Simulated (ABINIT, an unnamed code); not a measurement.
Two runs on Tellurium (P3_121, 3 atoms a cell).

The database entry behind the starting cell differs from later determinations by our own check (inner coordinate of an old entry), so it need not match the best structure at ambient conditions.

```xyz
3
Lattice="4.4540 0.0000 0.0000 -2.2270 3.8573 0.0000 0.0000 0.0000 5.9240" Properties=species:S:1:pos:R:3 pbc="T T T"
Te    1.1981    0.0000    1.9747
Te   -0.5991    1.0376    3.9493
Te    1.6279    2.8197    0.0000
```

The cell and positions come from the Crystallography Open Database and are kept as given unless a step says otherwise. Spin-orbit coupling is left out unless a run names it.

The first (ABINIT, G0W0 on PBE, norm-conserving files, 3×3×2 mesh, 290 bands, screening to 176.9 eV, Godby-Needs plasmon pole) moved the gap on the mesh from 0.17 eV to 0.50 eV.

Q: What gap does the second give (ABINIT, one-shot COHSEX on PBE, norm-conserving files, 3×3×2 mesh, 290 bands, screening to 176.9 eV, static)?

0.60 eV, that is +0.10 eV from the first. The static limit lacks the factor Z and usually overshoots.

In the one-shot COHSEX run levels were corrected at 2 k points alone, so a gap called «on the mesh» is the least over those, and an edge elsewhere would be missed.

The 3×3×2 mesh is coarse for this cell, which bears on the long-range parts of exchange and screening.

Measured cost of this study's runs, whether or not they are used above (ABINIT, PBE, Te, 3 atoms, cutoff 34 Ha), all on 4 MPI ranks of Arm Neoverse V1, shared host:

| run | k-mesh | bands | screening cutoff | frequencies | wall time |
| --- | --- | --- | --- | --- | --- |
| SCF | 6×6×4 | – | – | – | 41 s |
| states at fixed density | 3×3×2 | 743 | – | – | 18 min |
| screening | 3×3×2 | 290 | 6.5 Ha | plasmon pole | 2.4 min |
| G0W0 self-energy | 3×3×2 | 290 | 6.5 Ha | plasmon pole | 71 s |
| one-shot COHSEX self-energy | 3×3×2 | 290 | 6.5 Ha | – | 3.3 s |

Each time is that of one step. Some steps read the files of earlier runs, which need not all be listed here.

[Paths, hosts, dates, memory and timing lines, banners, echoed tables and standing remarks are left out of the program output.]

[Logs are printed without paths, hosts, clocks, repeated set-up lines and the standing remarks that a program may print on its own settings, such as how far it seeks lower states.]

[Runs of the session that timed out or met a known fault of the program may be left out.]

[Hosts, paths, dates, database ids (printed as entryN), source tags and the programs' standing remarks are cut or masked in the printed files.]

[G0W0 gaps are taken among the corrected bands and points alone; a level outside them can change the order at an edge.]

[Where the unnamed code stands beside ABINIT at settings called matched, ABINIT's density can come from a denser mesh and the files from another edition; pairs whose starting gaps differed by over 0.03 eV were left out, so agreement reads better than it is.]
